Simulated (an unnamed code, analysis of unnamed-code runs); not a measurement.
**K2FeF5 (C2/m): a line between two Fe sites for an added electron**

Question: does an added electron stay on the Fe atom where it is started in K2FeF5 (C2/m), and if so, how high is the barrier for a hop to another Fe site nearby? Model: a cell of 64 host atoms.

Calculated with the unnamed code; plane-wave PAW DFT, PBEsol+U; relaxation of all atoms of a supercell at fixed charge in a uniform background; PAW set soft_1.

## 1. Set-up

The cell holds 64 atoms: 16 K, 8 Fe and 40 F. Its edges and angles: a = 9.290 Å, b = 11.530 Å, c = 14.215 Å, α = 40.6°, β = 95.0°, γ = 85.4°. It derives from K2FeF5 (space group C2/m). Nearest the centre at fractional (0.500, 0.000, 0.750): F28 at 0.00 Å, Fe18 at 2.03 Å, Fe24 at 2.03 Å, F40 at 2.65 Å, F34 at 2.65 Å, F45 at 2.67 Å, F43 at 2.67 Å, F52 at 2.73 Å.

Hubbard terms: Fe d 4.0 eV. They were chosen, not fitted, to curb self-interaction in the shells named, the trial site's among them. The two sites are Fe18 and Fe24. The cell's shortest repeat is 9.3 Å. The host's moments were started ferromagnetic, high spin; both sites carry the same spin direction.

## 2. The cell without the carrier

The neutral cell is relaxed first, from small random displacements, so that bond lengths and moments with the carrier can be set beside those of a relaxed cell without it.

neutral.relax/input.yaml

```yaml
crystal:
  lattice:
    - [-3.43788964, 5.74881724, 6.4367545]
    - [9.56317507, 0.0, 6.44174617]
    - [13.00106471, 5.74881724, 0.00499167]
  atoms:
    - { symbol: K, position: [0.362971, 0.892061, 0.137029] }
    - { symbol: K, position: [0.362971, 0.892061, 0.637029] }
    - { symbol: K, position: [0.862971, 0.392061, 0.137029] }
    - { symbol: K, position: [0.862971, 0.392061, 0.637029] }
    - { symbol: K, position: [0.137029, 0.607939, 0.362971] }
    - { symbol: K, position: [0.137029, 0.607939, 0.862971] }
    - { symbol: K, position: [0.637029, 0.107939, 0.362971] }
    - { symbol: K, position: [0.637029, 0.107939, 0.862971] }
    - { symbol: K, position: [0.198343, 0.031628, 0.301657] }
    - { symbol: K, position: [0.198343, 0.031628, 0.801657] }
    - { symbol: K, position: [0.698343, 0.531628, 0.301657] }
    - { symbol: K, position: [0.698343, 0.531628, 0.801657] }
    - { symbol: K, position: [0.301657, 0.468372, 0.198343] }
    - { symbol: K, position: [0.301657, 0.468372, 0.698343] }
    - { symbol: K, position: [0.801657, 0.968372, 0.198343] }
    - { symbol: K, position: [0.801657, 0.968372, 0.698343] }
    - { symbol: Fe, position: [0.45524, 0.267502, 0.04476], spin: 5.0 }
    - { symbol: Fe, position: [0.45524, 0.267502, 0.54476], spin: 5.0 }
    - { symbol: Fe, position: [0.95524, 0.767502, 0.04476], spin: 5.0 }
    - { symbol: Fe, position: [0.95524, 0.767502, 0.54476], spin: 5.0 }
    - { symbol: Fe, position: [0.04476, 0.232498, 0.45524], spin: 5.0 }
    - { symbol: Fe, position: [0.04476, 0.232498, 0.95524], spin: 5.0 }
    - { symbol: Fe, position: [0.54476, 0.732498, 0.45524], spin: 5.0 }
    - { symbol: Fe, position: [0.54476, 0.732498, 0.95524], spin: 5.0 }
    - { symbol: F, position: [0.0, 0.5, 0.25] }
    - { symbol: F, position: [0.0, 0.5, 0.75] }
    - { symbol: F, position: [0.5, 0.0, 0.25] }
    - { symbol: F, position: [0.5, 0.0, 0.75] }
    - { symbol: F, position: [0.25, 0.25, 0.0] }
    - { symbol: F, position: [0.25, 0.25, 0.5] }
    - { symbol: F, position: [0.75, 0.75, 0.0] }
    - { symbol: F, position: [0.75, 0.75, 0.5] }
    - { symbol: F, position: [0.363983, 0.308347, 0.136017] }
    - { symbol: F, position: [0.363983, 0.308347, 0.636017] }
    - { symbol: F, position: [0.863983, 0.808347, 0.136017] }
    - { symbol: F, position: [0.863983, 0.808347, 0.636017] }
    - { symbol: F, position: [0.136017, 0.191653, 0.363983] }
    - { symbol: F, position: [0.136017, 0.191653, 0.863983] }
    - { symbol: F, position: [0.636017, 0.691653, 0.363983] }
    - { symbol: F, position: [0.636017, 0.691653, 0.863983] }
    - { symbol: F, position: [0.01767, 0.672912, 0.48233] }
    - { symbol: F, position: [0.01767, 0.672912, 0.98233] }
    - { symbol: F, position: [0.51767, 0.172912, 0.48233] }
    - { symbol: F, position: [0.51767, 0.172912, 0.98233] }
    - { symbol: F, position: [0.48233, 0.827088, 0.01767] }
    - { symbol: F, position: [0.48233, 0.827088, 0.51767] }
    - { symbol: F, position: [0.98233, 0.327088, 0.01767] }
    - { symbol: F, position: [0.98233, 0.327088, 0.51767] }
    - { symbol: F, position: [0.151422, 0.772433, 0.09033] }
    - { symbol: F, position: [0.151422, 0.772433, 0.59033] }
    - { symbol: F, position: [0.651422, 0.272433, 0.09033] }
    - { symbol: F, position: [0.651422, 0.272433, 0.59033] }
    - { symbol: F, position: [0.40967, 0.514186, 0.348578] }
    - { symbol: F, position: [0.40967, 0.514186, 0.848578] }
    - { symbol: F, position: [0.90967, 0.014186, 0.348578] }
    - { symbol: F, position: [0.90967, 0.014186, 0.848578] }
    - { symbol: F, position: [0.348578, 0.727567, 0.40967] }
    - { symbol: F, position: [0.348578, 0.727567, 0.90967] }
    - { symbol: F, position: [0.848578, 0.227567, 0.40967] }
    - { symbol: F, position: [0.848578, 0.227567, 0.90967] }
    - { symbol: F, position: [0.09033, 0.985814, 0.151422] }
    - { symbol: F, position: [0.09033, 0.985814, 0.651422] }
    - { symbol: F, position: [0.59033, 0.485814, 0.151422] }
    - { symbol: F, position: [0.59033, 0.485814, 0.651422] }
basis:
  ecutwfc: 420
  xc_grid: 2
hamiltonian:
  xc: pbesol
  hubbard:
    sites: [{ species: Fe, l: d, u_eff: 4.0 }]
    projectors: ortho-atomic
  pseudopotentials: { kind: paw, paw: { folder: soft_1 }, xc_functional: pbe }
kpoints:
  mp_grid: { grid: [1, 1, 1] }
magnetization:
  spin_polarized: true
  initial_magnetization: 40
  spin_locking: { lock_magnetization: hard }
scf:
  occupations: { method: fermi_dirac, width: 0.01 }
  max_iter: 120
  lower_state_search: "off"
output:
  forces: true
relax:
  f_tol: 0.02
  max_steps: 70
  random_displacement: { amplitude: 0.04, seed: 5192 }
checkpoint:
  write: "../neutral.relax.run"
  compress: false
  write_wavefunctions: true
  write_every: 100000
```

Launch:

```console
$ dft run input.yaml --threads 4 --pin off --max-ram 17899MiB --backend cpu --events-out ev --progress --plain --runs-dir out
```

Numbers of over 12 decimals in the logs are rounded to 6 here.

Log:

```text
[... repeated set-up lines and file paths are left out, and long positions are rounded to six places ...]
Engine: dft, aarch64-unknown-linux-gnu
Pseudopotentials: kind: paw
Pseudopotential: K, paw, valence charge 9, recommended cutoff 420 eV (normal), soft_1/K.paw
Pseudopotential: Fe, paw, valence charge 16, recommended cutoff 420 eV (normal), soft_1/Fe.paw
Pseudopotential: F, paw, valence charge 7, recommended cutoff 420 eV (normal), soft_1/F.paw
Functional definition: PBEsol
  exchange = pbesol_x
  correlation = pbesol_c
Crystal: 64 atoms, lattice volume = 962.373 Å³
Basis set: ecut = 420 eV, 18853 PW (Γ), exchange–correlation on 128×160×192 points (8 copies of the dense FFT grid, shifted against one another)
Bands: 360, of which v1, the nominal top of the filled ones, is band 276 counted from 1 (275 counted from 0)
Symmetry: 1 space group operations
k-points: 1
Non-local potential: K, projectors of the file, l = 0: 3, l = 1: 2, l = 2: 2
Non-local potential: Fe, projectors of the file, l = 0: 3, l = 1: 2, l = 2: 3, l = 3: 1
Non-local potential: F, projectors of the file, l = 0: 2, l = 1: 2, l = 2: 1
PAW form: soft (Blöchl's): semilocal exchange-correlation on the pseudo side does not see the compensation charge
PAW frozen core: K, regenerated for the run's functional, and the local potential with it (the file was generated under x = pbe(κ = 0.804, μ = 0.219515), c = pbe(β = 0.066725))
PAW frozen core: Fe, regenerated for the run's functional, and the local potential with it (the file was generated under x = pbe(κ = 0.804, μ = 0.219515), c = pbe(β = 0.066725))
[...]
[... 2 atoms left out ...]
  atom  43  F      0.00130924    -0.00292612    -0.00535267
  [... 1 atom left out ...]
  atom  45  F     -0.00343350    -0.00619143    -0.00046370
  [... 6 atoms left out ...]
  atom  52  F      0.00309909    -0.00010815     0.00653022
  [... 5 atoms left out ...]
  atom  58  F     -0.00576537    -0.00104740    -0.00857979
[...]
max |Σ_I F_I| component: 5.92e-5 eV/Å
--- Band table (eV) ---
  k-point 0 ↑: bands = ["-87.3675", "-87.3672", "-87.3670", "-87.3656", [... 352 left out ...] "14.3260", "14.4150", "14.4706", "14.5725"]
  k-point 0 ↓: bands = ["-82.2446", "-82.2443", "-82.2442", "-82.2427", [... 352 left out ...] "14.4399", "14.4771", "14.4920", "14.6094"]
Occupation matrices written to <dir>
--- Relaxed structure (4 steps of the walk, 4 accepted, 0 SCFs on fresh bases) ---
  F+E_penalty+E_count = -91905.08296144 eV   max|allowed force component| = 1.610e-2 eV/Å
  atoms:
    - { symbol: K, position: [0.363334, 0.892029, 0.137211] }
    - { symbol: K, position: [0.363107, 0.891913, 0.637152] }
[...]
- { symbol: Fe, position: [0.455363, 0.267432, 0.544834] }
[...]
- { symbol: Fe, position: [0.545067, 0.732859, 0.955218] }
[...]
- { symbol: F, position: [0.499605, 0.000278, 0.750024] }
    [... 1 atom left out ...]
    - { symbol: F, position: [0.250135, 0.250304, 0.499566] }
[...]
- { symbol: F, position: [0.363859, 0.308936, 0.635576] }
[...]
- { symbol: F, position: [0.636002, 0.691843, 0.863938] }
    [... 2 atoms left out ...]
    - { symbol: F, position: [0.518198, 0.172680, 0.482679] }
    [... 1 atom left out ...]
    - { symbol: F, position: [0.483352, 0.827200, 0.018025] }
    [... 6 atoms left out ...]
    - { symbol: F, position: [0.651495, 0.272180, 0.590616] }
    [... 5 atoms left out ...]
    - { symbol: F, position: [0.348762, 0.728250, 0.909676] }
    [... 6 atoms left out ...]
[key lines of the parts left out:]
SCF converged after 5 iterations
Magnetization: 40.0000 μB (296.0000 up, 256.0000 down)
Free energy (F): -91905.082961 eV
Fermi energy:    4.361044 (↑ 5.833027, ↓ 3.866545) eV
```

Elapsed: 69 s, on 4 threads of Arm Neoverse V2, shared host; peak memory 2.2 GiB; 4.5 min of CPU time.

The largest displacement from an ideal site is 0.021 Å.

[end of part 1 of 3]

[Logs are printed without paths, hosts, clocks, repeated set-up lines and the standing remarks that a program may print on its own settings, such as how far it seeks lower states.]

[Hosts, paths, dates, database ids (printed as entryN), source tags and the programs' standing remarks are cut or masked in the printed files.]
